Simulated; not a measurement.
# The substitutional impurity K_Ca in CaO (Fm-3m) at charge +1, part 2 of 2

Wanted: the geometry of K_Ca at charge +1 in CaO (Fm-3m), and the states that it brings. We take a cell of 54 host atoms with 1 Ca taken out and 1 K put in.

Plane-wave PAW DFT, r2SCAN; relaxation and single points of a defect supercell at fixed charge in a uniform background.

So far: Starting point; Geometry, r2SCAN.

**3. Levels and charges at this geometry**

Level of this step: plane-wave PAW DFT, r2SCAN; single point of a charged defect supercell on the structure relaxed with r2SCAN; PAW set soft_1.

Defect states can disperse in a cell of this size, so the energy is taken again at a 2×2×2 shifted mesh, on the relaxed structure. This run also reports how far each state near the gap is spread.

The sampling is now a 2×2×2 shifted mesh.

The input, qp1.point/input.yaml:

```yaml
crystal:
  checkpoint: "../qp1.relax_smeared.run"
  host: checkpoint
total_charge: 1
basis:
  ecutwfc: 500
  xc_grid: 2
hamiltonian:
  xc: r2scan
  pseudopotentials: { kind: paw, paw: { folder: soft_1 } }
kpoints:
  mp_grid: { grid: [2, 2, 2], shift: [0.5, 0.5, 0.5] }
scf:
  occupations: { method: fermi_dirac, width: 0.01 }
  max_iter: 60
output:
  forces: true
  eigenvalues: true
  charged_corrections:
    epsilon: 3.85
    static_epsilon: 16.67
    defect_position: [0.666667, 0.666667, 0.333333]
  eigenstates: { localisation: true }
  populations: true
  band_densities: [{ bands: [v1, v1] }, { bands: [c1, c1] }]
  write_density: true
  write_potential: true
  volumetric_format: npy
  elf: true
checkpoint:
  read: "../qp1.relax_smeared.run"
  write: "../qp1.point.run"
  compress: false
  write_wavefunctions: false
  write_every: 100000
```

Run with:

```sh
$ dft run input.yaml --threads 4 --pin off --max-ram 15073MiB --backend cpu --events-out ev --progress --plain --runs-dir out
```

Numbers of over 12 decimals in the logs are rounded to 6 here.

The log of the run:

```text
[...]
crystal.checkpoint: the structure is that of <dir>, a `relax` run, at its step 4: its result, under r2scan at a charge of 1 e; 54 atoms read, 0 with a starting moment; crystal.structure_sha256 for this input is
[...]
Crystal: 54 atoms, lattice volume = 744.345 Å³
Basis set: ecut = 500 eV, 18883 PW (Γ), exchange–correlation on 150×150×150 points (8 copies of the dense FFT grid, shifted against one another)
Bands: 269, of which v1, the nominal top of the filled ones, is band 215 counted from 1 (214 counted from 0)
Symmetry: 1 space group operations
[...]
k-points: 4 of 8 (time reversal used)
[...]
Stability of the state it starts from, as read at its close in the unpolarized treatment: not read negative (Ritz values of 1 − χ₀K, real part plus size of imaginary part, from 1.1 to 1.1, by its mixing steps under no symmetry)
[...]
SCF iter  12: F=-64362.800977 eV  HF=-64362.800977 eV  |F-HF|=4.50e-8  |Δ(HF+E_count)|=   5.65e-9  Δρ=1.91e-6  dr2=6.31e-8  dr2_τ=2.51e-9  ethr=2.33e-11  ⟨swp⟩=22.0  Hψ=7929  notcnv=0
SCF 1 converged in 12 iterations: F = -64362.800977 eV  dr2 = 6.31e-8
[...]
SCF converged after 12 iterations
Free energy (F): -64362.800977 eV
[...]
Internal energy: -64362.785858 eV  (E = F + TS)
E sigma→0 (E₀):  -64362.793418 eV
Entropy (-TS):   -0.015119 eV (-0.280 meV/atom)
Fermi energy:    7.141487 eV
[...]
--- Forces (eV/Å), atoms counted from 1 ---
  atom   1  Ca    -0.00155941    -0.00199820     0.00474290
  atom   2  O     -0.00280247    -0.00277260    -0.00053571
  [... 25 atoms left out ...]
  atom  28  O      0.00324987     0.00606096     0.01433982
  [... 3 atoms left out ...]
  atom  32  O      0.00517864     0.01281954     0.00740271
  [... 1 atom left out ...]
  atom  34  O     -0.01351208    -0.00524985    -0.00121814
  atom  35  Ca     0.00875986    -0.00031159    -0.00997516
  [... 8 atoms left out ...]
  atom  44  O      0.01327141     0.00507307     0.00225515
  atom  45  Ca    -0.00849830    -0.00578236    -0.00726969
  atom  46  O     -0.00507316    -0.01096149    -0.00506658
  atom  47  Ca    -0.00067237     0.00749611    -0.00822121
  [... 2 atoms left out ...]
  atom  50  O     -0.00177136    -0.00598511    -0.01212796
  atom  51  K      0.00076749    -0.00031497     0.00012264
  [... 3 atoms left out ...]
  max |Σ_I F_I| component: 2.85e-2 eV/Å
--- Charged-cell corrections in eV (Makov–Payne, q = +1.000 e, ε = 3.850 of the electrons, 16.670 with the ions) ---
[...]
E_corr1          = +0.595995  (monopole, q²α_M/2εL)
  F Makov-Payne    = n/a  (the rows are of the electrons' constant alone; dft place-levels tells what screens the charge)
[...]
--- Band table (eV) ---
[...]
[... further k-points left out ...]
--- Löwdin populations: 54 sites ---
  site symbol       q [e]
     0     Ca      8.3277
     1      O      7.3232
  [... 25 atoms left out ...]
    27      O      7.3026
  [... 3 atoms left out ...]
    31      O      7.3027
  [... 1 atom left out ...]
    33      O      7.3027
    34     Ca      8.3246
  [... 8 atoms left out ...]
    43      O      7.3026
    44     Ca      8.3246
    45      O      7.3027
    46     Ca      8.3246
  [... 2 atoms left out ...]
    49      O      7.3026
    50      K      8.2333
  [... 3 atoms left out ...]
  spilling = 0.017483 (of n_electrons = 430.000000)
--- Band densities, each state counted as filled ---
  window                                       electrons  max residual (eV)  cut levels
  bands: [v1, v1]                               2.000000             1.2e-5           1
  bands: [c1, c1]                               2.000000             1.2e-5           1
```

The job ended after 1.8 min (4 threads of Arm Neoverse V2, shared host; peak memory 4.7 GiB).

In the SCF lines HF is the Harris–Foulkes energy and dr2 the Hartree energy of the density residual, in eV; the loop may stop once dr2 is under the threshold and the program's other checks hold. Hψ counts applications of the Hamiltonian.

Under r2SCAN at a 2×2×2 shifted mesh the largest force component on this structure is 0.01 eV/Å.

States next to the filling edge at the first k-point, on the run's own zero (eigenstates.tsv). The participation number counts the atoms that a state is spread over, of 54; bands count from 0.

```tsv
spin	band	energy (eV)	occupation	participation	largest share on	share
both	208	6.931	2.00	23.2	O10	0.07
both	209	6.940	2.00	24.7	O32	0.06
both	210	6.947	2.00	21.1	O12	0.06
both	211	6.997	2.00	17.6	O44	0.10
both	212	6.997	2.00	17.6	O32	0.13
both	213	7.109	1.93	25.3	O28	0.06
both	214	7.228	0.00	27.5	O32	0.06
both	215	7.228	0.00	27.4	O34	0.06
both	216	12.120	0.00	44.4	Ca5	0.03
both	217	12.181	0.00	44.8	Ca3	0.03
both	218	12.181	0.00	44.8	Ca41	0.03
```

Löwdin populations of the atoms near the centre, and their excess over far atoms of the same element, which can also hold differences between inequivalent host sites (the log counts sites from 0):

```tsv
atom	distance from the centre (Å)	electrons	excess
K51	0.00	8.233	-
O28	2.55	7.303	-0.021
O46	2.55	7.303	-0.021
O34	2.56	7.303	-0.021
O44	2.56	7.303	-0.021
O32	2.56	7.303	-0.021
O50	2.56	7.303	-0.021
Ca47	3.38	8.325	-0.005
```

Electrostatic potential energy in the ac plane at fractional y = 0.667, through the centre, with atoms of Ca and K within 0.45 Å of it. With pseudopotentials it is smooth inside the atoms' cores, unlike the true potential.

Ten even steps from '0' (-57 eV) to '9' (11 eV), each cell a mean:
```
01589998510168999740037999962
54689999864478999986457999997
88899999998889999999888999999
99999999999999999999999999999
99999999999999999999999999999
89999987778999998777999999877
36899986224799998422589999731
02699996100389998500158999730
01489998510168999730037999962
54689999864468999985457999997
88899999998889999999888999999
99999999999999999999999999999
99999999999999999999999999999
89999987678999998778999999877
36899986224799998544689999731
02699996100379998532368999730
01589998510168999853347999862
54689999864468999986558999997
88899999998889999999889999999
99999999999999999999999999999
99999999999999999999999999999
89999987678999998767899999877
36899986224799998422589999731
02699996100389998500058999730
```
Columns run along a (10.2 Å; values clipped at the 3rd and 97th percentile), rows up along c (10.2 Å). Atoms in or near the plane, at fractional coordinates: Ca at (0.00, 0.00), Ca at (0.00, 0.33), Ca at (0.00, 0.67), Ca at (0.33, 0.00), Ca at (0.33, 0.33), Ca at (0.33, 0.67), Ca at (0.67, 0.00), K at (0.67, 0.33), Ca at (0.67, 0.67).

ELF in the ac plane at fractional y = 0.667, through the centre, with atoms of Ca and K within 0.45 Å of it. It is the smooth field of the valence electrons, not physical close to the nuclei.

Ten even steps from '0' (0.02) to '9' (0.86), each cell a mean:
```
99930003899981000599996000179
89840010279972011048996001015
23310021002320012101331001100
00000001000000000000000000000
00110000000011000000011100000
41021015763012002675101100476
97100028999500005999830001799
89710017989950003998982000599
99940002899981000599996000179
89840010279982000048996001015
23310021002430001001342001100
00000000000000000000000000000
00110000000010001221000000000
41021015763000016887400000476
96100028999500017999951001799
99710017989950006987995000699
99930002899982001798898200179
89840010279972000169998200016
23310021002320001003564100100
00000000000000000000000000000
00110000000011000100000000010
41011015763012003675200100577
97100028999500005999830001799
89710017989950003998982000599
```
Columns run along a (10.2 Å), rows up along c (10.2 Å). Atoms in or near the plane, at fractional coordinates: Ca at (0.00, 0.00), Ca at (0.00, 0.33), Ca at (0.00, 0.67), Ca at (0.33, 0.00), Ca at (0.33, 0.33), Ca at (0.33, 0.67), Ca at (0.67, 0.00), K at (0.67, 0.33), Ca at (0.67, 0.67).

Valence density in the ac plane at fractional y = 0.667, through the centre, with atoms of Ca and K within 0.45 Å of it. It is the smooth field of the valence electrons, not physical close to the nuclei.

Ten even steps from '0' (0.1 e/Å³) to '9' (6.4 e/Å³), each cell a mean:
```
87300000278610000047841000015
23200000013310000002320000001
00000000000000000000000000000
00000000000000000000000000000
00000000000000000000000000000
00000000110000000110000000011
41000001553100000355200000146
95100001698400000379720000149
87300000278610000148841000015
33200000013310000002320000001
00000000000000000000000000000
00000000000000000000000000000
00000000000000000000000000000
00000000110000000111000000011
41000002563100000344200000146
95100001698400000256520000149
87300000268610000135631000015
33200000013310000002321000001
00000000000000000000000000000
00000000000000000000000000000
00000000000000000000000000000
00000000110000000111000000011
41000002553100000355200000146
95100001698400000379720000149
```
Columns run along a (10.2 Å), rows up along c (10.2 Å). Atoms in or near the plane, at fractional coordinates: Ca at (0.00, 0.00), Ca at (0.00, 0.33), Ca at (0.00, 0.67), Ca at (0.33, 0.00), Ca at (0.33, 0.33), Ca at (0.33, 0.67), Ca at (0.67, 0.00), K at (0.67, 0.33), Ca at (0.67, 0.67).

From the caveats of place-levels on the r2SCAN run of this state at a 2×2×2 shifted mesh, each cut to its opening words:

- charge +1: how wide its charge is, is not read beside other atoms or cores, and a band state would take no correction
- charge +1: its alignment with the host at atomic sites is doubtful: the cell is too small to show whether the defect's potential has decayed: take a larger one

**4. Outcome**

| Item | Value |
| --- | --- |
| charge | +1 |
| total moment | none, the run has no spin polarisation |
| energy over the lowest state of this charge, uncorrected | 0.02 eV |
| energy gained in the first finished relaxation of this state as set up | 1.29 eV, from the randomly displaced start |
| largest displacement from the ideal sites | 0.16 Å |
| neighbours of K51 | O 2.56, O 2.56, O 2.56, O 2.56, O 2.56, O 2.56 Å |
| move of K51 off its site | 0.00 Å |
| states at the filling edge | filled in part |

**Reading.** At charge +1 the cell relaxes by 1.29 eV from its start (a figure that depends in part on that start) in its first finished relaxation; after the last one (r2SCAN) atoms stand up to 0.16 Å from the ideal sites. place-levels (r2SCAN) holds charge +1 at 2 μB (lowest) and 0 μB (0.01 eV over the lowest), and puts (+1/0) at -0.01 eV (with band filling) above the valence top, with a gap of 4.20 eV. Another run of this charge, with another spin or start, lies 0.02 eV lower under r2SCAN at a 2×2×2 shifted mesh, a margin that sampling or further relaxation can turn. The energy fell by 1.287 eV from the randomly displaced start; against the sites as typed, O28 ends farthest off, by 0.16 Å, once the mean shift is taken out. Under r2SCAN at a 2×2×2 shifted mesh, some levels at the filling edge are filled in part, under a smearing of 0.01 eV. Fixed occupations did not converge here, and a width of 0.01 eV did. Keep in mind: r2SCAN makes the gap too small and tends to spread out bound carriers.

[Logs are printed without paths, hosts, clocks, repeated set-up lines and the standing remarks that a program may print on its own settings, such as how far it seeks lower states.]

[Hosts, paths, dates, database ids (printed as entryN), source tags and the programs' standing remarks are cut or masked in the printed files.]

[A defect's name tells the site on which it was built; relaxed atoms can leave that site.]

[For some hosts the program warned that the k-mesh of the response run may be too coarse for force constants and the static dielectric constant; such warnings are not shown here.]
